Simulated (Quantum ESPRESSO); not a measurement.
Records of electronic-structure calculations.

```cif
data_bazro3
_symmetry_space_group_name_H-M 'Pm-3m'
_symmetry_Int_Tables_number 221
_cell_length_a 4.1497
_cell_length_b 4.1497
_cell_length_c 4.1497
_cell_angle_alpha 90.000
_cell_angle_beta 90.000
_cell_angle_gamma 90.000
_cell_volume 71.46
loop_
_atom_site_label
_atom_site_type_symbol
_atom_site_symmetry_multiplicity
_atom_site_Wyckoff_symbol
_atom_site_fract_x
_atom_site_fract_y
_atom_site_fract_z
_atom_site_occupancy
Ba1 Ba 1 a 0.00000 0.00000 0.00000 1
Zr1 Zr 1 b 0.50000 0.50000 0.50000 1
O1 O 3 c 0.00000 0.50000 0.50000 1
_calc_subject 'BaZrO3 (Pm-3m): zone-centre phonons'
_calc_method 'DFT LDA, scalar-relativistic, plane waves, PseudoDojo norm-conserving pseudopotentials'
_calc_program 'Quantum ESPRESSO 7.5'
_calc_settings_of_one_run 'cutoff 92 Ry, 6×6×6 k-mesh, fixed occupations, response threshold 1.00e-18, field response on, q point (0, 0, 0)'
_calc_notes 'These are harmonic frequencies at zero temperature: anharmonic shifts and linewidths and thermal expansion are left out. Spin-orbit coupling is left out, which can matter for the heavy elements here.'
_calc_space_group_after_relaxation 'Pm-3m'
_calc_volume_per_atom '14.3 Å³'
_calc_gap_on_the_k_mesh '3.17 eV'
_calc_highest_optical_zone_centre_mode_no_lo_to_term '524.5 cm⁻¹'
_calc_lowest_optical_zone_centre_mode '97.3 cm⁻¹'
_calc_highest_mode_moved_by_the_lo_to_term '714.0 cm⁻¹'
_calc_mean_high_frequency_dielectric_constant '4.90'
_calc_largest_born_charge_in_size_third_of_the_trace '6.11 e'
_calc_mean_static_dielectric_constant '64.5'
_calc_imaginary_optical_modes_at_the_zone_centre_no_q_mesh_in_this_session 'none'
```

Wall times in the study that this comes from, which may hold more runs than are used here (LDA, BaZrO3, 5 atoms), on shared hosts:

| program | run | k-mesh | cutoff | hardware | runs | wall time |
| --- | --- | --- | --- | --- | --- | --- |
| Quantum ESPRESSO's pw.x | SCF | 4×4×4 | 92 Ry | 4 MPI ranks of AMD EPYC 9B45 (Zen 5) | 1 | 4.4 s |
| Quantum ESPRESSO's pw.x | cell relaxation | 6×6×6 | 110 Ry | 4 MPI ranks of AMD EPYC 9B45 (Zen 5) | 1 | 46 s |
| Quantum ESPRESSO's pw.x | SCF | 6×6×6 | 92 Ry | 4 MPI ranks of AMD EPYC 9B45 (Zen 5) | 5 | 9.2 to 9.8 s each |
| Quantum ESPRESSO's ph.x | phonons by linear response | 6×6×6 | 92 Ry | 4 MPI ranks of AMD EPYC 9B45 (Zen 5) | 5 | 4.4 to 4.8 min each |
| Quantum ESPRESSO's dynmat.x | zone-centre modes, IR and Raman | 6×6×6 | 92 Ry | 1 thread of AMD EPYC 9B45 (Zen 5) | 2 | 0.55 to 0.56 s each |

Each time is that of one step. Some steps read the files of earlier runs, which need not all be listed here.

[Host names and launcher messages were left out of these logs when they were recorded.]

[Logs are printed without paths, hosts, clocks, repeated set-up lines and the standing remarks that a program may print on its own settings, such as how far it seeks lower states.]

[Hosts, paths, dates, database ids (printed as entryN), source tags and the programs' standing remarks are cut or masked in the printed files.]
